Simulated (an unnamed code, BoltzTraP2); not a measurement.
# Carriers in SrHfN2, part 2 of 4

Wanted: the gap, valleys, effective masses and constant-relaxation-time transport of SrHfN2.

unnamed code; DFT LDA, scalar-relativistic, plane waves, PAW.

So far, gap on the ground-state mesh (eV): step 2 (a first look on a coarse mesh) 0.192; step 3 (relaxing cell and atoms, k-mesh 9×9×9) 0.151. The relaxed cell has a = 3.292, c = 17.452 Å (conventional setting).

## 4. Relaxing the structure

Gaps and masses hang on the geometry, which is therefore relaxed at this level first.

input.yaml

```yaml
crystal:
  lattice:
    - [1.6461504271, 0.9504052285, 5.8172393775]
    - [-1.6461504271, 0.9504052285, 5.8172393775]
    - [0.0, -1.9008109481, 5.8172392972]
  atoms:
    - { symbol: Sr, position: [1.0, 0.0, 0.0] }
    - { symbol: Hf, position: [0.5, 0.5, 0.5] }
    - { symbol: "N", position: [0.2331387208, 0.2331387208, 0.2331387208] }
    - { symbol: "N", position: [0.7668612792, 0.7668612792, 0.7668612792] }
kpoints:
  mp_grid: { grid: [12, 12, 12] }
hamiltonian:
  xc: lda
scf:
  occupations: { method: gaussian, width: 0.01 }
output:
  forces: true
  stress: true
  eigenvalues: true
  write_density: true
  write_potential: true
  elf: true
  volumetric_format: npy
relax:
  adjacent_minimum: "off"
  f_tol: 0.005
  max_steps: 80
  cell: { stress_tol: 0.05 }
```

Run with:

```
$ dft run input.yaml --threads 2 --pin off --max-ram 5120MiB --backend cpu --events-out ev --progress --plain --runs-dir out
```

Numbers of over 12 decimals in the logs are rounded to 6 here.

Output:

```text
[...]
Crystal: 4 atoms, lattice volume = 54.607 Å³
Basis set: ecut = 420 eV, 1087 PW (Γ), FFT grids on a1−a2, a2, −a2+a3
Bands: 28, of which v1, the nominal top of the filled ones, is band 23 counted from 1 (22 counted from 0)
Symmetry: 12 space group operations
[...]
k-points: 189 of 1728
[...]
SCF iter   1: F=—  HF=-19675.199366 eV  |F-HF|=—  |Δ(HF+E_count)|=         —  Δρ=1.38e-2  dr2=1.31e-1  ethr=1.77e-3  ⟨swp⟩=7.8  Hψ=26435  notcnv=0
[...]
SCF iter   8: F=-19675.171651 eV  HF=-19675.171651 eV  |F-HF|=4.69e-9  |Δ(HF+E_count)|=   1.28e-7  Δρ=5.49e-6  dr2=9.55e-9  ethr=2.17e-10  ⟨swp⟩=15.2  Hψ=45327  notcnv=0
SCF 1 converged in 8 iterations: F = -19675.171651 eV  dr2 = 9.55e-9
[...]
relax step   1: F+E_penalty+E_count = -19675.17165103 eV  Δ(F+E_penalty+E_count) = +0.000e0 eV  max|allowed force component| = 2.674e-3 eV/Å  Δτ_max = 0.0000 Å  P = -0.191 GPa  Ω = 54.607 Å³  (8 SCF iters, dr2 threshold 1.00e-7 eV, accepted)
Crystal: 4 atoms, lattice volume = 54.490 Å³
[...]
SCF iter   5: F=-19675.171999 eV  HF=-19675.171999 eV  |F-HF|=1.94e-9  |Δ(HF+E_count)|=   1.32e-7  Δρ=4.78e-6  dr2=1.28e-8  ethr=2.14e-10  ⟨swp⟩=9.4  Hψ=38150  notcnv=0
SCF 2 converged in 5 iterations: F = -19675.171999 eV  dr2 = 1.28e-8
relax step   2: F+E_penalty+E_count = -19675.17199904 eV  Δ(F+E_penalty+E_count) = -3.480e-4 eV  max|allowed force component| = 1.371e-2 eV/Å  Δτ_max = 0.0011 Å  P = +0.184 GPa  Ω = 54.490 Å³  energy of the carried Pulay correction = +3.633e-4 eV  (5 SCF iters, dr2 threshold 9.86e-8 eV, rejected (line search))
Crystal: 4 atoms, lattice volume = 54.553 Å³
[...]
SCF iter   7: F=-19675.171851 eV  HF=-19675.171851 eV  |F-HF|=0.00e0  |Δ(HF+E_count)|=  1.06e-10  Δρ=2.35e-7  dr2=2.46e-11  ethr=1.00e-12  ⟨swp⟩=5.0  Hψ=30805  notcnv=0
SCF 3 converged in 7 iterations: F = -19675.171851 eV  dr2 = 2.46e-11
relax step   3: F+E_penalty+E_count = -19675.17185113 eV  Δ(F+E_penalty+E_count) = -2.001e-4 eV  max|allowed force component| = 3.442e-4 eV/Å  Δτ_max = 0.0001 Å  P = -0.009 GPa  Ω = 54.553 Å³  energy of the carried Pulay correction = +1.667e-4 eV  (7 SCF iters, accepted)
[...]
SCF iter   1: F=—  HF=-19675.171657 eV  |F-HF|=—  |Δ(HF+E_count)|=         —  Δρ=1.00e-5  dr2=2.94e-8  ethr=2.19e-6  ⟨swp⟩=3.0  Hψ=40286  notcnv=0
eigensolver tolerance schedule: the retry pair's looser diagonalisation over-reported the residual by 34282.97 of it (diagonalisation noise at an unbounded share of the residual, at the tolerance the schedule requests for it); recorded, not acted on — ethr = c·dr2/N_el stays at c = 1.0e-1
[...]
SCF iter   2: F=—  HF=-19675.171657 eV  |F-HF|=—  |Δ(HF+E_count)|=   5.03e-7  Δρ=5.90e-6  dr2=1.59e-8  ethr=6.40e-11  ⟨swp⟩=4.0  Hψ=16624  notcnv=0
[...]
SCF iter   6: F=-19675.171657 eV  HF=-19675.171657 eV  |F-HF|=7.28e-12  |Δ(HF+E_count)|=  2.18e-11  Δρ=2.02e-7  dr2=2.04e-11  ethr=1.00e-12  ⟨swp⟩=6.0  Hψ=25530  notcnv=0
SCF 4 converged in 6 iterations: F = -19675.171657 eV  dr2 = 2.04e-11
relax step   4: F+E_penalty+E_count = -19675.17165717 eV  Δ(F+E_penalty+E_count) = +1.940e-4 eV  max|allowed force component| = 3.410e-4 eV/Å  Δτ_max = 0.0000 Å  P = -0.013 GPa  Ω = 54.553 Å³  stress off target by 1.27e-2 GPa  SCF on the basis re-selected at this cell (its energy is not comparable with the rows above)  (6 SCF iters)
[...]
SCF converged after 6 iterations
Free energy (F): -19675.171657 eV
[...]
Internal energy: -19675.171657 eV  (E = F + TS)
E sigma→0 (E₀):  -19675.171657 eV
Fermi energy:    15.015566 eV
[...]
--- Forces (eV/Å), atoms counted from 1 ---
  atom   1  Sr     0.00000000     0.00000000    -0.00000000
  atom   2  Hf     0.00000000     0.00000000     0.00000000
  atom   3  N      0.00000000     0.00000000    -0.00034095
  atom   4  N      0.00000000    -0.00000000     0.00034095
  max |Σ_I F_I| component: 4.63e-18 eV/Å
--- Stress (GPa, compression-positive) ---
       -0.012657       0.000000      -0.000000
        0.000000      -0.012657      -0.000000
       -0.000000      -0.000000      -0.012191
  P = ⅓ Tr σ = -0.0125 GPa (-0.125 kbar)
--- Band table (eV; the first three rows and the last of 189) ---
  k-point 0: bands = [... 19 lower, 11.8816, 14.7875, 14.9744, 14.9744, 17.2898, 17.9801, 17.9801, 18.8632, ... 1 higher]
  k-point 1: bands = [... 19 lower, 11.9569, 14.3817, 14.6769, 14.7823, 17.4595, 18.0015, 18.2718, 19.1553, ... 1 higher]
  k-point 2: bands = [... 19 lower, 12.1533, 13.2908, 14.3838, 14.4365, 17.4354, 18.4290, 18.9375, 19.4177, ... 1 higher]
  k-point 188: bands = [... 19 lower, 12.0659, 12.9474, 14.4680, 14.4680, 17.9944, 18.3829, 18.3829, 18.6050, ... 1 higher]
--- Relaxed structure (3 steps of the walk, 2 accepted, 1 SCFs on fresh bases) ---
[...]
cell:  # Å, volume = 54.5530 Å³
    - [1.645551, 0.950059, 5.815751]
    - [-1.645551, 0.950059, 5.815751]
    - [0, -1.900118, 5.815751]
  atoms:
    - { symbol: Sr, position: [1.000000, -1.1102230246251565e-16, 0.0] }
    - { symbol: Hf, position: [0.5, 0.5, 0.5] }
    - { symbol: N, position: [0.233147, 0.233147, 0.233147] }
    - { symbol: N, position: [0.766853, 0.766853, 0.766853] }
```

It took 31 s on 2 threads of Arm Neoverse V2, shared host; peak memory 0.52 GiB.

Little changed from the start: no atom moved by 0.005 Å and no cell edge by 0.1 %.

Numbers from this step:

- free energy: -19675.1717 eV
- pressure: -0.01250 GPa
- energy per atom: -4918.7929 eV
- volume per atom: 13.64 Å³
- CBM k: 0, -0.5, -0.5
- gap on the ground-state mesh: 0.08279 eV
- direct gap on the ground-state mesh: 0.6385 eV

ELF in the ac plane of the conventional cell at fractional y = 0.000, with atoms of Sr and Hf and N within 0.2 Å of it. It is the smooth field of the valence electrons, not physical close to the nuclei.

Ten even steps from '0' (0.05) to '9' (0.80), each cell a mean:
```
68985100026897
33212466532123
00124566653200
32111122211112
88752111113688
36997310158985
99863111124689
32112567641112
00002345431000
00123344332110
33223677753223
99852123213699
99742234322589
11124677753211
00112223221100
00002466642000
44212355532134
89974210135898
46996310147985
87632112112467
11111222211111
00124677754200
65422345422345
46996200037985
```
Columns run along a (3.3 Å), rows up along c (17.4 Å), edges of the conventional cell, whose origin can differ from the input's. Atoms in or near the plane, at fractional coordinates: Sr at (0.00, 0.00), Hf at (0.00, 0.50), N at (0.00, 0.23), N at (0.00, 0.77).

Electrostatic potential energy in the ac plane of the conventional cell at fractional y = 0.000, with atoms of Sr and Hf and N within 0.2 Å of it. With pseudopotentials it is smooth inside the atoms' cores, unlike the true potential.

Values in eV, 24 rows by 14 columns, each cell a mean:
```
-43 -40 -30  -9   6  12  14  15  14  11   3 -15 -35 -41
  8   9  12  14  16  17  17  17  17  17  15  13  11   9
 17  17  17  17  16  15  14  14  14  15  16  17  17  17
 17  17  16  14  10   6   3   2   4   8  11  14  16  17
 -1   3  10  13  12   8   5   4   6   9  12  13   8   2
-47 -39 -14   9  16  16  15  15  15  16  15   4 -23 -42
  2   6  13  16  16  15  14  14  14  15  16  16  11   5
 16  16  15  13  10   7   5   4   5   8  11  14  15  16
 15  15  14  13  11   9   7   6   7  10  12  14  15  15
 16  16  16  17  17  16  16  16  16  16  17  16  16  16
 -2   0   5  10  14  16  17  17  17  16  13   9   3   0
-22 -23 -22 -12   2  12  15  16  15   9  -1 -15 -24 -23
-22 -22 -18  -7   5  13  16  16  15  11   2 -11 -20 -22
  6   7  10  13  16  17  17  17  17  16  15  13   9   7
 16  16  16  16  16  15  15  14  15  15  16  16  16  16
 15  15  14  12  10   7   5   4   5   8  11  13  14  15
 17  16  15  14  12   9   7   6   7  10  12  14  16  17
-12  -6   7  15  17  16  15  15  15  16  17  14   3  -8
-43 -36 -12   9  15  15  14  13  14  15  15   5 -21 -39
 10  12  14  13  11   6   3   2   4   8  12  14  13  11
 17  17  16  14  12   8   6   5   6   9  13  15  17  17
 17  17  17  17  17  16  15  15  15  16  17  17  17  17
 -2   1   7  11  14  16  17  17  17  16  14  10   5   0
-48 -47 -39 -16   4  11  14  14  13   9   0 -24 -44 -47
```
Columns run along a (3.3 Å; values clipped at the 3rd and 97th percentile), rows up along c (17.4 Å), edges of the conventional cell, whose origin can differ from the input's. Atoms in or near the plane, at fractional coordinates: Sr at (0.00, 0.00), Hf at (0.00, 0.50), N at (0.00, 0.23), N at (0.00, 0.77).

Valence density in the ac plane of the conventional cell at fractional y = 0.000, with atoms of Sr and Hf and N within 0.2 Å of it. It is the smooth field of the valence electrons, not physical close to the nuclei.

Ten steps, logarithmic in the rise over the least value, from '0' (0 e/Å³) to '9' (23 e/Å³), each cell a mean:
```
55432000012445
11111111111111
00001122211000
00011223211000
43321122211233
65432100012355
33211000011233
00001122211000
00001122210000
00000111110000
43211112111233
99752111113689
98742111113578
22111112111112
00000111110000
00001122211000
11001122111001
44321000011234
55432100112355
32211222211222
00001222211000
00001122211000
32211111111122
45542100012455
```
Columns run along a (3.3 Å), rows up along c (17.4 Å), edges of the conventional cell, whose origin can differ from the input's. Atoms in or near the plane, at fractional coordinates: Sr at (0.00, 0.00), Hf at (0.00, 0.50), N at (0.00, 0.23), N at (0.00, 0.77).

## 5. Tighter thresholds

The runs that follow take small differences, which need a base closer to rest than an ordinary relaxation gives.

input.yaml

```yaml
crystal:
  lattice:
    - [1.6455505013, 0.9500588612, 5.8157508496]
    - [-1.6455505013, 0.9500588612, 5.8157508496]
    - [0.0, -1.9001182135, 5.8157507693]
  atoms:
    - { symbol: Sr, position: [1.0, 0.0, 0.0] }
    - { symbol: Hf, position: [0.5, 0.5, 0.5] }
    - { symbol: "N", position: [0.2331465183, 0.2331465183, 0.2331465183] }
    - { symbol: "N", position: [0.7668534817, 0.7668534817, 0.7668534817] }
kpoints:
  mp_grid: { grid: [12, 12, 12] }
hamiltonian:
  xc: lda
scf:
  occupations: { method: gaussian, width: 0.01 }
output:
  forces: true
  stress: true
  eigenvalues: true
relax:
  adjacent_minimum: "off"
  f_tol: 0.001
  max_steps: 60
  cell: { stress_tol: 0.01 }
```

Output:

```text
[...]
Crystal: 4 atoms, lattice volume = 54.553 Å³
Basis set: ecut = 420 eV, 1087 PW (Γ), FFT grids on a1−a3, a2−a3, a3
Bands: 28, of which v1, the nominal top of the filled ones, is band 23 counted from 1 (22 counted from 0)
Symmetry: 12 space group operations
[...]
k-points: 189 of 1728
[...]
--- Relaxed structure (3 steps of the walk, 2 accepted, 1 SCFs on fresh bases) ---
[...]
cell:  # Å, volume = 54.5496 Å³
    - [1.645512, 0.950036, 5.815658]
    - [-1.645512, 0.950036, 5.815658]
    - [0.0, -1.900073, 5.815658]
  atoms:
    - { symbol: Sr, position: [1.0, 5.551115123125783e-17, 0.0] }
    - { symbol: Hf, position: [0.5, 0.5, 0.5] }
    - { symbol: N, position: [0.233146, 0.233146, 0.233146] }
    - { symbol: N, position: [0.766854, 0.766854, 0.766854] }
[key lines of the parts left out:]
SCF converged after 10 iterations
Free energy (F): -19675.171658 eV
Fermi energy:    15.016622 eV
P = ⅓ Tr σ = -0.0007 GPa (-0.007 kbar)
```

Wall time 28 s (2 threads); peak memory 0.51 GiB; 55 s of CPU time.

Little changed from the start: no atom moved by 0.005 Å and no cell edge by 0.1 %.

Numbers from this step:

- pressure: -7.39e-4 GPa
- gap on the ground-state mesh: 0.08263 eV
- direct gap on the ground-state mesh: 0.6384 eV

For the gap on the ground-state mesh, step 4 gave 0.0828 eV; this run, with other force threshold, gives 0.0826 eV.

## 6. Bands over the whole zone

A mesh of 18×18×18 points at fixed density shows where the extrema lie and feeds the interpolation.

input.yaml

```yaml
crystal:
  lattice:
    - [1.6455115156, 0.9500363527, 5.8156583086]
    - [-1.6455115156, 0.9500363527, 5.8156583086]
    - [0.0, -1.9000731968, 5.8156582283]
  atoms:
    - { symbol: Sr, position: [1.0, 0.0, 0.0] }
    - { symbol: Hf, position: [0.5, 0.5, 0.5] }
    - { symbol: "N", position: [0.2331464988, 0.2331464988, 0.2331464988] }
    - { symbol: "N", position: [0.7668535012, 0.7668535012, 0.7668535012] }
kpoints:
  mp_grid: { grid: [12, 12, 12] }
  band_path:
    path:
      - [[0.0, 0.0, 0.0], [0.5, 0.5, 0.5], [0.81554269, 0.18445731, 0.5]]
      - [[0.5, -0.18445731, 0.18445731], [0.5, 0.0, 0.0], [0.0, 0.0, 0.0], [0.34222865, -0.34222865, 0.0]]
      - [[0.65777135, 0.0, 0.34222865], [0.5, 0.0, 0.5], [0.0, 0.0, 0.0]]
    npoints: 8
hamiltonian:
  xc: lda
scf:
  occupations: { method: gaussian, width: 0.01 }
  n_extra_bands: 10
output:
  eigenvalues: true
  boltztrap: { nscf_kmesh: [18, 18, 18] }
checkpoint:
  read: start.run
  write: ck
  compress: false
  write_wavefunctions: false
  write_every: 100000
```

Output:

```text
[...]
Crystal: 4 atoms, lattice volume = 54.550 Å³
Basis set: ecut = 420 eV, 1087 PW (Γ), FFT grids on a1−a3, a2−a3, a3
Bands: 33, of which v1, the nominal top of the filled ones, is band 23 counted from 1 (22 counted from 0)
Symmetry: 12 space group operations
[...]
k-points: 189 of 1728
[...]
Stability of the state it starts from, as read at its close in the unpolarized treatment: not read negative (Ritz values of 1 − χ₀K, real part plus size of imaginary part, from 5.3 to 6.6, by its mixing steps under the symmetry group of the SCF that read it)
[...]
SCF iter   3: F=-19675.171658 eV  HF=-19675.171658 eV  |F-HF|=6.11e-10  |Δ(HF+E_count)|=  4.87e-10  Δρ=1.56e-6  dr2=8.41e-10  ethr=4.22e-12  ⟨swp⟩=1.0  Hψ=13242  notcnv=0
SCF 1 converged in 3 iterations: F = -19675.171658 eV  dr2 = 8.41e-10
[...]
NSCF: frozen V_eff on 59 k-points
[...]
SCF converged after 3 iterations
Free energy (F): -19675.171658 eV
[...]
Internal energy: -19675.171658 eV  (E = F + TS)
E sigma→0 (E₀):  -19675.171658 eV
Fermi energy:    15.016623 eV
[...]
--- Band table (eV; the first three rows and the last of 189) ---
  k-point 0: bands = [... 19 lower, 11.8826, 14.7886, 14.9755, 14.9755, 17.2909, 17.9814, 17.9814, 18.8648, ... 6 higher]
  k-point 1: bands = [... 19 lower, 11.9578, 14.3828, 14.6780, 14.7834, 17.4606, 18.0027, 18.2731, 19.1569, ... 6 higher]
  k-point 2: bands = [... 19 lower, 12.1543, 13.2918, 14.3848, 14.4375, 17.4366, 18.4303, 18.9389, 19.4190, ... 6 higher]
  k-point 188: bands = [... 19 lower, 12.0669, 12.9485, 14.4691, 14.4691, 17.9955, 18.3842, 18.3842, 18.6064, ... 6 higher]
```

Run time: 22 s. Hardware: 2 threads; peak memory 0.68 GiB.

The electronic bands at the labelled points (eV, zero at the Fermi level of the run; v1 is the highest filled band, c1 the lowest empty one):

```csv
point,v4,v3,v2,v1,c1,c2,c3,c4
Γ,-3.13,-0.23,-0.04,-0.04,2.27,2.96,2.96,3.85
halfway,-3.05,-1.09,-0.30,-0.30,2.64,3.15,3.15,3.88
T,-2.95,-2.07,-0.55,-0.55,2.98,3.37,3.37,3.59
halfway,-2.50,-1.99,-1.54,-0.70,2.22,2.52,5.22,5.47
H2,-2.92,-2.09,-1.96,-1.52,2.73,4.16,4.89,5.68
jump to H0,-2.92,-2.09,-1.96,-1.52,2.73,4.16,4.89,5.68
halfway,-2.55,-2.25,-1.85,-1.44,3.04,3.34,4.71,5.19
L,-2.43,-2.01,-1.97,-1.27,2.17,2.27,5.38,5.86
halfway,-2.63,-2.47,-1.00,-0.81,2.16,3.62,4.64,4.70
Γ,-3.13,-0.23,-0.04,-0.04,2.27,2.96,2.96,3.85
halfway,-3.01,-2.17,-1.80,-0.93,3.50,3.54,4.06,4.33
S0,-2.91,-2.06,-2.02,-1.48,2.81,4.43,4.58,5.58
jump to S2,-2.91,-2.06,-2.02,-1.48,2.81,4.43,4.58,5.58
halfway,-2.86,-1.87,-1.76,-1.13,1.22,4.95,5.18,5.70
F,-2.84,-2.05,-0.71,-0.60,0.04,5.01,5.53,5.73
halfway,-2.59,-2.53,-1.21,-1.20,2.28,3.71,4.09,4.45
Γ,-3.13,-0.23,-0.04,-0.04,2.27,2.96,2.96,3.85
```

On this path the gap is indirect, 0.08 eV, with the valence top at Γ and the conduction bottom at F. The least direct gap is 0.64 eV.

## 7. Search between mesh points

An extremum need not lie on a mesh point. Small steps around each candidate give slope and curvature, and a Newton step moves towards the true extremum.

input.yaml, the sections that differ from step 6:

```yaml
kpoints:
  mp_grid: { grid: [12, 12, 12] }
output:
  eigenvalues: true
  eigenstates:
    kpoints:
      - [0.111111111, -0.444444444, -0.444444444]
      - [0.127361198, -0.460694531, -0.444444444]
      - [0.120493101, -0.435062454, -0.46320843]
      - [0.168543071, -0.387012484, -0.387012485]
      - [0.129235727, -0.449300922, -0.457712586]
      - [0.115967589, -0.46256906, -0.431176303]
      - [0.163212186, -0.415324462, -0.403833916]
      - [0.081991129, -0.49654552, -0.485054972]
      [... 30 more points cut here ...]
# crystal, hamiltonian, scf, checkpoint: as in step 6
```

Output:

```text
[...]
Crystal: 4 atoms, lattice volume = 54.550 Å³
Basis set: ecut = 420 eV, 1087 PW (Γ), FFT grids on a1−a3, a2−a3, a3
Bands: 33, of which v1, the nominal top of the filled ones, is band 23 counted from 1 (22 counted from 0)
Symmetry: 12 space group operations
[...]
k-points: 189 of 1728
[...]
SCF iter   3: F=-19675.171658 eV  HF=-19675.171658 eV  |F-HF|=6.11e-10  |Δ(HF+E_count)|=  4.87e-10  Δρ=1.56e-6  dr2=8.41e-10  ethr=4.22e-12  ⟨swp⟩=1.0  Hψ=13242  notcnv=0
SCF 1 converged in 3 iterations: F = -19675.171658 eV  dr2 = 8.41e-10
[...]
SCF converged after 3 iterations
Free energy (F): -19675.171658 eV
[...]
Internal energy: -19675.171658 eV  (E = F + TS)
E sigma→0 (E₀):  -19675.171658 eV
Fermi energy:    15.016623 eV
[...]
--- Band table (eV; the first three rows and the last of 189) ---
  k-point 0: bands = [... 19 lower, 11.8826, 14.7886, 14.9755, 14.9755, 17.2909, 17.9814, 17.9814, 18.8648, ... 6 higher]
  k-point 1: bands = [... 19 lower, 11.9578, 14.3828, 14.6780, 14.7834, 17.4606, 18.0027, 18.2731, 19.1569, ... 6 higher]
  k-point 2: bands = [... 19 lower, 12.1543, 13.2918, 14.3848, 14.4375, 17.4366, 18.4303, 18.9389, 19.4190, ... 6 higher]
  k-point 188: bands = [... 19 lower, 12.0669, 12.9485, 14.4691, 14.4691, 17.9955, 18.3842, 18.3842, 18.6064, ... 6 higher]
```

It took 7.1 s on 2 threads; peak memory 0.51 GiB; 14 s of CPU time.

## 8. Search between mesh points

input.yaml, the sections that differ from step 7:

```yaml
output:
  eigenvalues: true
  eigenstates:
    kpoints:
      - [0.039919502, -0.4805021, -0.4805021]
      - [0.045336197, -0.485918796, -0.4805021]
      - [0.043046832, -0.47737477, -0.486756762]
      - [0.059063488, -0.461358114, -0.461358114]
      - [0.04596104, -0.482120926, -0.484924814]
      - [0.041538327, -0.486543639, -0.476079386]
      - [0.057286527, -0.47079544, -0.466965258]
      - [0.030212841, -0.497869125, -0.494038943]
      [... 30 more points cut here ...]
# crystal, kpoints, hamiltonian, scf, checkpoint: as in step 7
```

Output:

```text
[...]
Crystal: 4 atoms, lattice volume = 54.550 Å³
Basis set: ecut = 420 eV, 1087 PW (Γ), FFT grids on a1−a3, a2−a3, a3
Bands: 33, of which v1, the nominal top of the filled ones, is band 23 counted from 1 (22 counted from 0)
Symmetry: 12 space group operations
[...]
k-points: 189 of 1728
[...]
--- Band table (eV; the first three rows and the last of 189) ---
  k-point 0: bands = [... 19 lower, 11.8826, 14.7886, 14.9755, 14.9755, 17.2909, 17.9814, 17.9814, 18.8648, ... 6 higher]
  k-point 1: bands = [... 19 lower, 11.9578, 14.3828, 14.6780, 14.7834, 17.4606, 18.0027, 18.2731, 19.1569, ... 6 higher]
  k-point 2: bands = [... 19 lower, 12.1543, 13.2918, 14.3848, 14.4375, 17.4366, 18.4303, 18.9389, 19.4190, ... 6 higher]
  k-point 188: bands = [... 19 lower, 12.0669, 12.9485, 14.4691, 14.4691, 17.9955, 18.3842, 18.3842, 18.6064, ... 6 higher]
[key lines of the parts left out:]
SCF converged after 3 iterations
Free energy (F): -19675.171658 eV
Fermi energy:    15.016623 eV
```

Run time: 7 s. Hardware: 2 threads; peak memory 0.51 GiB; 14 s of CPU time.

(Part 2 of 4 ends here.)

[Launcher and loader lines and one remark on files are left out of these logs.]

[Logs are printed without paths, hosts, clocks, repeated set-up lines and the standing remarks that a program may print on its own settings, such as how far it seeks lower states.]

[Hosts, paths, dates, database ids (printed as entryN), source tags and the programs' standing remarks are cut or masked in the printed files.]
